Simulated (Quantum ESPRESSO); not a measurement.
# Angle-resolved view of the (001) face of hcp Zn (6-atom slab), part 5 of 6

How far below the vacuum do the levels of the (001) face of hcp Zn (6-atom slab) lie, and where along the normal do they sit?

Quantum ESPRESSO 7.5; DFT, PBEsol, plane waves, ultrasoft GBRV pseudopotentials, scalar-relativistic.

So far, work function, upper face (eV): step 5 (planar potential and vacuum level) 4.21.

### Step 6. Bands by layer (continued)

Peaks of A(k,E) at the labelled points: for each region the eleven nearest the zero at most, each over 6 % of that point's highest, and the highest may be left out; weight and spread sum the levels within three half widths or 0.3 eV, so near peaks share levels. Peaks of the spectral function, the first 40 of 79 rows:

| point | weight on | E (eV) | A (1/eV) | weight near the peak | rms spread of levels (eV) |
| --- | --- | --- | --- | --- | --- |
| K | total | -7.4 | 24.99 | 13 | 0.143 |
| K | total | -7.18 | 21.04 | 14 | 0.154 |
| K | total | -0.16 | 7.571 | 3 | 0.098 |
| K | total | 0.18 | 8.194 | 3 | 0.072 |
| K | total | 0.52 | 4.261 | 1 | 0 |
| K | total | 1.06 | 6.848 | 2 | 0 |
| K | total | 1.5 | 3.73 | 1 | 0 |
| K | total | 2.44 | 9.5 | 3 | 0.011 |
| K | top | -7.38 | 9.968 | 4.458 | 0.125 |
| K | top | -7.08 | 7.203 | 3.881 | 0.139 |
| K | top | -0.16 | 1.902 | 0.716 | 0.098 |
| K | top | 0.18 | 2.755 | 0.946 | 0.066 |
| K | top | 0.52 | 1.675 | 0.414 | 0 |
| K | top | 1.06 | 2.613 | 0.77 | 0 |
| K | top | 1.5 | 1.243 | 0.329 | 0 |
| K | top | 2.42 | 3.021 | 0.952 | 0.011 |
| K | middle | -7.54 | 7.622 | 4.25 | 0.134 |
| K | middle | -7.16 | 6.968 | 2.591 | 0.102 |
| K | middle | -0.16 | 3.766 | 1.569 | 0.099 |
| K | middle | 0.04 | 2.914 | 2.139 | 0.154 |
| K | middle | 0.16 | 2.685 | 1.107 | 0.077 |
| K | middle | 0.52 | 0.91 | 0.171 | 0 |
| K | middle | 1.06 | 1.622 | 0.461 | 0 |
| K | middle | 1.5 | 1.243 | 0.343 | 0 |
| K | middle | 2.44 | 3.461 | 1.095 | 0.011 |
| Γ | total | -7.44 | 23.73 | 20 | 0.212 |
| Γ | total | -7.32 | 23.42 | 13 | 0.128 |
| Γ | total | -7.16 | 24.14 | 17 | 0.18 |
| Γ | total | -6.98 | 18.66 | 9 | 0.096 |
| Γ | total | -5.84 | 3.588 | 1 | 0 |
| Γ | total | -4 | 3.28 | 1 | 0 |
| Γ | total | -2.68 | 3.249 | 1 | 0 |
| Γ | total | -0.22 | 3.195 | 1 | 0 |
| Γ | total | 2.08 | 3.208 | 1 | 0 |
| Γ | top | -7.44 | 9.212 | 6.434 | 0.201 |
| Γ | top | -7.18 | 7.259 | 6.338 | 0.201 |
| Γ | top | -6.98 | 7.872 | 3.249 | 0.096 |
| Γ | top | -5.84 | 1.173 | 0.324 | 0 |
| Γ | top | -4 | 1.261 | 0.386 | 0 |
| Γ | top | -2.68 | 1.205 | 0.371 | 0 |

States with weight above 0.08 nearest the zero at K of the zone, within the window kept, -8.0 to 3.3 eV (levels that the program groups as degenerate share a row):

| E (eV) | weight, total | weight, top | weight, middle |
| --- | --- | --- | --- |
| -7.08 | 2.00 | 0.83 | 0.33 |
| -7.01 | 2.00 | 0.97 | 0.06 |
| -0.17 | 2.00 | 0.48 | 1.03 |
| 0.04 | 1.00 | 0.23 | 0.54 |
| 0.19 | 2.00 | 0.71 | 0.57 |
| 0.53 | 1.00 | 0.41 | 0.17 |
| 1.06 | 2.00 | 0.77 | 0.46 |
| 1.50 | 1.00 | 0.33 | 0.34 |
| 2.41 | 1.00 | 0.33 | 0.34 |
| 2.44 | 2.00 | 0.62 | 0.75 |

States with weight above 0.08 nearest the zero at Γ of the zone, within the window kept, -8.0 to 3.3 eV (levels that the program groups as degenerate share a row):

| E (eV) | weight, total | weight, top | weight, middle |
| --- | --- | --- | --- |
| -7.28 | 2.00 | 0.70 | 0.60 |
| -7.18 | 2.00 | 0.60 | 0.79 |
| -7.14 | 1.00 | 0.34 | 0.31 |
| -7.13 | 2.00 | 0.31 | 1.38 |
| -6.96 | 4.00 | 1.99 | 0.02 |
| -5.83 | 1.00 | 0.32 | 0.35 |
| -4.01 | 1.00 | 0.39 | 0.23 |
| -2.68 | 1.00 | 0.37 | 0.26 |
| -0.21 | 1.00 | 0.36 | 0.28 |
| 2.09 | 1.00 | 0.37 | 0.23 |

States with weight above 0.08 nearest the zero at M of the zone, within the window kept, -8.0 to 3.3 eV (levels that the program groups as degenerate share a row):

| E (eV) | weight, total | weight, top | weight, middle |
| --- | --- | --- | --- |
| -2.63 | 1.00 | 0.41 | 0.18 |
| -2.33 | 1.00 | 0.15 | 0.69 |
| -2.22 | 1.00 | 0.30 | 0.39 |
| -1.68 | 1.00 | 0.45 | 0.10 |
| -1.58 | 1.00 | 0.42 | 0.16 |
| 0.30 | 1.00 | 0.29 | 0.42 |
| 0.40 | 1.00 | 0.30 | 0.41 |
| 1.29 | 1.00 | 0.42 | 0.16 |
| 1.50 | 1.00 | 0.35 | 0.29 |
| 2.36 | 1.00 | 0.29 | 0.41 |

### Step 7. Other settings: self-consistent run: mixing_beta = 0.7, mixing_mode = "plain" and ecutwfc = 50

This step: DFT, PBEsol, plane waves, ultrasoft GBRV pseudopotentials, scalar-relativistic; changed: mixing_beta = 0.7, mixing_mode = "plain", ecutwfc = 50 (Quantum ESPRESSO 7.5).

Some settings are changed to see whether the read-outs move.

Input file scf.in:

```
&control
  calculation = 'scf'
  prefix = 'pes'
  outdir = './tmp'
  pseudo_dir = './pp'
  tprnfor = .true.
/
&system
  ibrav = 0
  nat = 6
  ntyp = 1
  ecutwfc = 50.0
  ecutrho = 250.0
  occupations = 'smearing'
  nbnd = 68
  smearing = 'fd'
  degauss = 0.00367
/
&electrons
  conv_thr = 3.6e-08
  mixing_beta = 0.7
  electron_maxstep = 120
  mixing_mode = 'plain'
  mixing_ndim = 4
/
ATOMIC_SPECIES
Zn 65.3800 zn_pbesol_v1.uspp.F.UPF
CELL_PARAMETERS angstrom
 2.670000120 0.000000000 0.000000000
 -1.335000060 2.312286850 0.000000000
 0.000000000 0.000000000 25.415002210
ATOMIC_POSITIONS crystal
Zn 0.333333330 0.666666670 0.733498320
Zn 0.666666670 0.333333330 0.640074750
Zn 0.333333330 0.666666670 0.548849100
Zn 0.666666670 0.333333330 0.451150900
Zn 0.333333330 0.666666670 0.359925250
Zn 0.666666670 0.333333330 0.266501680
K_POINTS automatic
18 18 1 0 0 0
```

Launch:

```sh
$ OMP_NUM_THREADS=1 mpirun -n 4 pw.x -nk 4 -in scf.in > scf.out
```

The log of the run:

```text
[banner, memory and clock lines left out]
Program PWSCF v.7.5 starts

          URL

     Message from routine setup:
     using ibrav=0 with symmetry is DISCOURAGED, use correct ibrav instead

     G-vector sticks info

     bravais-lattice index     =            0
     lattice parameter (alat)  =       5.0456  a.u.
     unit-cell volume          =    1058.8629 (a.u.)^3
     number of atoms/cell      =            6
     number of atomic types    =            1
     number of electrons       =       120.00
     number of Kohn-Sham states=           68
     kinetic-energy cutoff     =      50.0000  Ry
     charge density cutoff     =     250.0000  Ry
     scf convergence threshold =      3.6E-08
     mixing beta               =       0.7000
     number of iterations used =            4  plain     mixing
     Exchange-correlation= SLA  PW   PSX  PSC
                           (   1   4  10   8   0   0   0)

     celldm(1)=   5.045569  celldm(2)=   0.000000  celldm(3)=   0.000000
     celldm(4)=   0.000000  celldm(5)=   0.000000  celldm(6)=   0.000000

     crystal axes: (cart. coord. in units of alat)
               a(1) = (   1.000000   0.000000   0.000000 )
               a(2) = (  -0.500000   0.866025   0.000000 )
               a(3) = (   0.000000   0.000000   9.518727 )

     reciprocal axes: (cart. coord. in units 2 pi/alat)
               b(1) = (  1.000000  0.577351 -0.000000 )
               b(2) = (  0.000000  1.154701  0.000000 )
               b(3) = (  0.000000 -0.000000  0.105056 )

     PseudoPot. # 1 for Zn read from file:
     ./pp/zn_pbesol_v1.uspp.F.UPF
     Pseudo is Ultrasoft, Zval = 20.0
     Generated by new atomic code, or converted to UPF format
     Using radial grid of  943 points,  6 beta functions with:
                l(1) =   0
                l(2) =   0
                l(3) =   1
                l(4) =   1
                l(5) =   2
                l(6) =   2
     Q(r) pseudized with  8 coefficients,  rinner =    1.100   1.100   1.100
                                                       1.100   1.100

     atomic species   valence    mass     pseudopotential
     Zn               20.00    65.38000     Zn( 1.00)

     12 Sym. Ops., with inversion, found

   Cartesian axes

     site n.     atom                  positions (alat units)
         1        Zn     tau(   1) = (  -0.0000000   0.5773500   6.9819703  )
         2        Zn     tau(   2) = (   0.5000000   0.2886750   6.0926968  )
         3        Zn     tau(   3) = (  -0.0000000   0.5773500   5.2243447  )
         4        Zn     tau(   4) = (   0.5000000   0.2886750   4.2943822  )
         5        Zn     tau(   5) = (  -0.0000000   0.5773500   3.4260302  )
         6        Zn     tau(   6) = (   0.5000000   0.2886750   2.5367567  )

     number of k points=    37  Fermi-Dirac smearing, width (Ry)=  0.0037
                       cart. coord. in units 2pi/alat
        k(    1) = (   0.0000000   0.0000000   0.0000000), wk =   0.0061728
        k(    2) = (   0.0000000   0.0641501   0.0000000), wk =   0.0370370
        k(    3) = (   0.0000000   0.1283001   0.0000000), wk =   0.0370370
        k(    4) = (   0.0000000   0.1924502   0.0000000), wk =   0.0370370
        k(    5) = (   0.0000000   0.2566002   0.0000000), wk =   0.0370370
        k(    6) = (   0.0000000   0.3207503   0.0000000), wk =   0.0370370
        k(    7) = (   0.0000000   0.3849004   0.0000000), wk =   0.0370370
        k(    8) = (   0.0000000   0.4490504   0.0000000), wk =   0.0370370
        k(    9) = (   0.0000000   0.5132005   0.0000000), wk =   0.0370370
        k(   10) = (   0.0000000  -0.5773505   0.0000000), wk =   0.0185185
        k(   11) = (   0.0555556   0.0962251   0.0000000), wk =   0.0370370
        k(   12) = (   0.0555556   0.1603751   0.0000000), wk =   0.0740741
        k(   13) = (   0.0555556   0.2245252   0.0000000), wk =   0.0740741
        k(   14) = (   0.0555556   0.2886753   0.0000000), wk =   0.0740741
        k(   15) = (   0.0555556   0.3528253   0.0000000), wk =   0.0740741
        k(   16) = (   0.0555556   0.4169754   0.0000000), wk =   0.0740741
[...]
k(   30) = (   0.1666667   0.5452755   0.0000000), wk =   0.0740741
        k(   31) = (   0.2222222   0.3849004   0.0000000), wk =   0.0370370
        k(   32) = (   0.2222222   0.4490504   0.0000000), wk =   0.0740741
        k(   33) = (   0.2222222   0.5132005   0.0000000), wk =   0.0740741
        k(   34) = (   0.2222222   0.5773505   0.0000000), wk =   0.0370370
        k(   35) = (   0.2777778   0.4811254   0.0000000), wk =   0.0370370
        k(   36) = (   0.2777778   0.5452755   0.0000000), wk =   0.0740741
        k(   37) = (   0.3333333   0.5773505   0.0000000), wk =   0.0123457

     Dense  grid:    70693 G-vectors     FFT dimensions: (  25,  25, 243)

     Smooth grid:    50593 G-vectors     FFT dimensions: (  24,  24, 225)

     Initial potential from superposition of free atoms

     starting charge     119.9992, renormalised to     120.0000

     negative rho (up, down):  6.995E-05 0.000E+00
     Starting wfcs are   78 randomized atomic wfcs

     per-process dynamical memory:   118.8 Mb

     Self-consistent Calculation

     iteration #  1     ecut=    50.00 Ry     beta= 0.70
     Davidson diagonalization with overlap
     ethr =  1.00E-02,  avg # of iterations =  3.9

     Threshold (ethr) on eigenvalues was too large:
     Diagonalizing with lowered threshold

     Davidson diagonalization with overlap
     ethr =  1.81E-04,  avg # of iterations =  3.4

     negative rho (up, down):  2.215E-04 0.000E+00

     total energy              =   -2767.31326496 Ry
     estimated scf accuracy    <       0.21817157 Ry

     iteration #  2     ecut=    50.00 Ry     beta= 0.70
     Davidson diagonalization with overlap
     ethr =  1.82E-04,  avg # of iterations =  3.0

     negative rho (up, down):  2.574E-04 0.000E+00

     total energy              =   -2767.30322088 Ry
     estimated scf accuracy    <       0.52100716 Ry

     iteration #  3     ecut=    50.00 Ry     beta= 0.70
     Davidson diagonalization with overlap
     ethr =  1.82E-04,  avg # of iterations =  5.7

     negative rho (up, down):  2.570E-04 0.000E+00

     total energy              =   -2767.24093469 Ry
     estimated scf accuracy    <       3.19763269 Ry

     iteration #  4     ecut=    50.00 Ry     beta= 0.70
     Davidson diagonalization with overlap
     ethr =  1.82E-04,  avg # of iterations =  5.4

     negative rho (up, down):  2.648E-04 0.000E+00

     total energy              =   -2767.41854182 Ry
[...]
End of self-consistent calculation

          k = 0.0000 0.0000 0.0000 (  6337 PWs)   bands (ev):

  -120.3259-120.3259-120.3186-120.3182-120.0634-120.0634 -74.6441 -74.6430
   -74.6319 -74.6271 -74.6199 -74.6199 -74.6198 -74.6198 -74.6131 -74.6131
   -74.6123 -74.6123 -74.3865 -74.3864 -74.3554 -74.3554 -74.3554 -74.3554
    -4.5485  -4.1331  -3.2797  -2.8008  -2.5859  -2.5795  -1.8922  -1.8242
    -1.7220  -1.7220  -1.7191  -1.7191  -1.6969  -1.6969  -1.6675  -1.6675
    -1.6211  -1.4386  -1.4386  -1.4362  -1.4362  -1.3243  -1.3243  -1.2667
    -1.2667  -1.1598  -1.1598  -1.1232  -1.1159  -1.1159  -0.9445  -0.9445
    -0.9445  -0.9445   0.1830   2.0121   3.3350   5.8074   8.1105   9.6001
     9.8139  11.4009  11.5322  13.9752

          k = 0.0000 0.0642 0.0000 (  6341 PWs)   bands (ev):

  -120.3259-120.3259-120.3185-120.3181-120.0633-120.0633 -74.6440 -74.6429
   -74.6319 -74.6272 -74.6207 -74.6206 -74.6201 -74.6201 -74.6139 -74.6133
   -74.6132 -74.6125 -74.3864 -74.3863 -74.3562 -74.3562 -74.3556 -74.3556
    -4.4581  -4.0448  -3.1989  -2.7401  -2.5411  -2.5328  -1.8871  -1.8216
    -1.7357  -1.7314  -1.7131  -1.7015  -1.6980  -1.6794  -1.6772  -1.6476
    -1.6319  -1.4582  -1.4465  -1.4226  -1.4183  -1.3458  -1.3284  -1.3024
    -1.2699  -1.2465  -1.1778  -1.1613  -1.1154  -1.0132  -0.9628  -0.9465
    -0.9465  -0.8956   0.2885   2.0871   3.4588   5.8957   8.1925   9.6845
     9.9009  11.4867  11.6179  14.0624

          k = 0.0000 0.1283 0.0000 (  6348 PWs)   bands (ev):

  -120.3256-120.3256-120.3183-120.3179-120.0631-120.0631 -74.6436 -74.6425
   -74.6318 -74.6274 -74.6230 -74.6229 -74.6207 -74.6207 -74.6162 -74.6156
   -74.6139 -74.6131 -74.3861 -74.3861 -74.3586 -74.3586 -74.3562 -74.3562
[...]
10.1615  11.7434  11.8744  14.3224

          k = 0.0000 0.1925 0.0000 (  6342 PWs)   bands (ev):

  -120.3253-120.3253-120.3179-120.3176-120.0627-120.0627 -74.6428 -74.6419
[...]
10.5952  12.1674  12.2994  14.7452

          k = 0.0000 0.2566 0.0000 (  6346 PWs)   bands (ev):

  -120.3249-120.3248-120.3175-120.3172-120.0623-120.0623 -74.6419 -74.6413
[...]
11.2001  12.7431  12.8811  13.7692

          k = 0.0000 0.3208 0.0000 (  6340 PWs)   bands (ev):

  -120.3244-120.3244-120.3170-120.3167-120.0619-120.0619 -74.6410 -74.6407
[...]
11.6458  11.8863  11.9645  12.7815

          k = 0.0000 0.3849 0.0000 (  6328 PWs)   bands (ev):

  -120.3240-120.3240-120.3166-120.3163-120.0614-120.0614 -74.6413 -74.6411
[...]
10.5624  11.0405  11.5016  12.7415

          k = 0.0000 0.4491 0.0000 (  6322 PWs)   bands (ev):

  -120.3236-120.3236-120.3162-120.3160-120.0611-120.0611 -74.6447 -74.6445
[...]
9.3722  10.1770  10.7952  12.3181

          k = 0.0000 0.5132 0.0000 (  6350 PWs)   bands (ev):

  -120.3234-120.3234-120.3160-120.3158-120.0609-120.0609 -74.6470 -74.6469
[...]
8.8459   9.7248  10.2596  11.7707

          k = 0.0000-0.5774 0.0000 (  6308 PWs)   bands (ev):

  -120.3233-120.3233-120.3159-120.3158-120.0608-120.0608 -74.6478 -74.6477
[...]
8.3812   9.1512  10.3868  12.1290

          k = 0.0556 0.0962 0.0000 (  6327 PWs)   bands (ev):

  -120.3257-120.3257-120.3184-120.3180-120.0632-120.0632 -74.6437 -74.6426
[...]
10.0747  11.6580  11.7890  14.2361

          k = 0.0556 0.1604 0.0000 (  6347 PWs)   bands (ev):

  -120.3254-120.3254-120.3181-120.3177-120.0629-120.0629 -74.6431 -74.6421
[...]
10.4219  11.9987  12.1300  14.5795

          k = 0.0556 0.2245 0.0000 (  6355 PWs)   bands (ev):

  -120.3250-120.3250-120.3177-120.3173-120.0625-120.0625 -74.6423 -74.6415
[...]
10.9415  12.5025  12.6364  15.0309

          k = 0.0556 0.2887 0.0000 (  6333 PWs)   bands (ev):

  -120.3246-120.3246-120.3172-120.3169-120.0621-120.0620 -74.6413 -74.6409
[...]
11.6295  12.6439  12.9774  13.2536

          k = 0.0556 0.3528 0.0000 (  6343 PWs)   bands (ev):

  -120.3241-120.3241-120.3168-120.3165-120.0616-120.0616 -74.6407 -74.6405
[...]
10.8738  11.7434  12.0444  12.5167

          k = 0.0556 0.4170 0.0000 (  6308 PWs)   bands (ev):

  -120.3237-120.3237-120.3164-120.3162-120.0612-120.0612 -74.6429 -74.6427
[...]
9.6852  10.6472  11.3101  12.4541

          k = 0.0556 0.4811 0.0000 (  6324 PWs)   bands (ev):

[...]
k = 0.1667 0.5453 0.0000 (  6318 PWs)   bands (ev):

  -120.3232-120.3232-120.3157-120.3156-120.0607-120.0607 -74.6455 -74.6454
[...]
8.7598  10.1760  10.7856  11.2383

          k = 0.2222 0.3849 0.0000 (  6296 PWs)   bands (ev):

  -120.3236-120.3236-120.3162-120.3160-120.0611-120.0610 -74.6416 -74.6415
[...]
10.5091  10.8263  11.4966  11.6323

          k = 0.2222 0.4491 0.0000 (  6305 PWs)   bands (ev):

  -120.3233-120.3233-120.3159-120.3158-120.0608-120.0608 -74.6430 -74.6429
[...]
9.7731  10.2178  10.4447  11.0952

          k = 0.2222 0.5132 0.0000 (  6294 PWs)   bands (ev):

  -120.3231-120.3231-120.3157-120.3156-120.0606-120.0606 -74.6437 -74.6436
[...]
9.4848   9.8632  10.0239  10.7292

          k = 0.2222 0.5774 0.0000 (  6300 PWs)   bands (ev):

  -120.3231-120.3231-120.3156-120.3156-120.0606-120.0606 -74.6440 -74.6439
[...]
9.3249   9.5343   9.8513  10.1249

          k = 0.2778 0.4811 0.0000 (  6286 PWs)   bands (ev):

  -120.3231-120.3231-120.3157-120.3156-120.0606-120.0606 -74.6427 -74.6427
[...]
9.1491   9.3390  10.0811  10.2447

          k = 0.2778 0.5453 0.0000 (  6286 PWs)   bands (ev):

  -120.3230-120.3230-120.3156-120.3155-120.0605-120.0605 -74.6421 -74.6421
[...]
5.6803   5.9760   6.4033   6.5194   7.5944   7.6464   7.9366   8.3875
     8.4390   9.1257   9.5932   9.8267

          k = 0.3333 0.5774 0.0000 (  6234 PWs)   bands (ev):

  -120.3230-120.3230-120.3155-120.3155-120.0605-120.0605 -74.6400 -74.6400
   -74.6394 -74.6394 -74.6385 -74.6385 -74.6325 -74.6314 -74.6314 -74.6314
   -74.6278 -74.6278 -74.3832 -74.3832 -74.3748 -74.3748 -74.3748 -74.3747
    -2.1093  -2.0302  -2.0155  -2.0155  -1.9671  -1.9671  -1.8298  -1.8298
    -1.8232  -1.8093  -1.8071  -1.7012  -1.7012  -1.5741  -1.5741  -1.5066
    -1.4601  -1.3906  -1.3651  -1.3651  -1.3611  -1.3563  -1.2213  -1.1864
    -1.1466  -1.1466  -1.0600  -1.0600  -0.9952  -0.9952   5.8480   5.8480
     6.0563   6.2106   6.2106   6.5455   7.0750   7.0750   7.5205   8.4321
     8.4574   8.4574   9.7291   9.7292

     the Fermi energy is     6.0185 ev

!    total energy              =   -2767.41926219 Ry
     estimated scf accuracy    <          5.9E-09 Ry
     smearing contrib. (-TS)   =      -0.00060952 Ry
     internal energy E=F+TS    =   -2767.41865267 Ry

     The total energy is F=E-TS. E is the sum of the following terms:
     one-electron contribution =  -15168.82813261 Ry
     hartree contribution      =    7594.59989217 Ry
     xc contribution           =    -250.24621607 Ry
     ewald contribution        =    5057.05580385 Ry

     convergence has been achieved in  12 iterations

     Forces acting on atoms (cartesian axes, Ry/au):

     atom    1 type  1   force =     0.00000000    0.00000000   -0.00091948
     atom    2 type  1   force =     0.00000000   -0.00000000    0.00054730
     atom    3 type  1   force =     0.00000000   -0.00000000   -0.01001406
     atom    4 type  1   force =    -0.00000000    0.00000000    0.01001406
     atom    5 type  1   force =    -0.00000000   -0.00000000   -0.00054730
     atom    6 type  1   force =     0.00000000    0.00000000    0.00091948

     Total force =     0.014243     Total SCF correction =     0.000824

     XML data file, charge density, pseudopotentials, collected wavefunctions

                                        0.00s GPU  (     507 calls)
```

Run time: 3 min. Hardware: 4 MPI ranks of Intel Xeon at 2.50GHz (Skylake/Cascade Lake), shared host; 12 min of CPU time.

Numbers from this step:

```yaml
free_energy: -37652.6572 eV
```

Against step 4 (now cutoff 680.3 eV, other density grid and other mixing), the free energy moves by -19.4 meV an atom.

(Part 5 of 6 ends here.)

[Logs are printed without paths, hosts, clocks, repeated set-up lines and the standing remarks that a program may print on its own settings, such as how far it seeks lower states.]

[Hosts, paths, dates, database ids (printed as entryN), source tags and the programs' standing remarks are cut or masked in the printed files.]

[Maps of the electrostatic potential energy from the unnamed code leave out the sawtooth potential of an applied field or a dipole correction, so their vacuum need not be flat; work functions include it.]
